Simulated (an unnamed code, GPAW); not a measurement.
# Reading EPR parameters

A crystal has the composition CaMF4, where M is a 3d element. A calculation (PBE+U, spin-orbit coupling in second variation, the unnamed code) gives:

| Item | Value |
| --- | --- |
| S | 1/2 |
| g, averaged over the cell's ions | ⊥ 2.1766, ∥ 2.0911 |
| moment in its sphere | 0.75 μB |

**Question.** Which ion is it, and why?

The crystal is CaCuF4, space group I4/mcm. The spin sits on Cu, with 4 F at 1.88 Å round it. With the usual charges of the other elements M must be +2. High-spin ions of that charge with S = 1/2 are d9 and d1, Cu and Sc; the sign of the g shift picks Cu²⁺ d⁹. Low-spin ions are left aside. The shift is positive: in a shell more than half full the orbital moment adds to the spin.

Measured cost: 66 s on 4 threads of Arm Neoverse V1, shared host (unnamed code, SCF and magnetic anisotropy, PBE+U, spin-polarised, CaCuF4, 12 atoms, k-mesh 4×4×4, cutoff 420 eV).

[Hosts, paths, dates, database ids (printed as entryN), source tags and the programs' standing remarks are cut or masked in the printed files.]
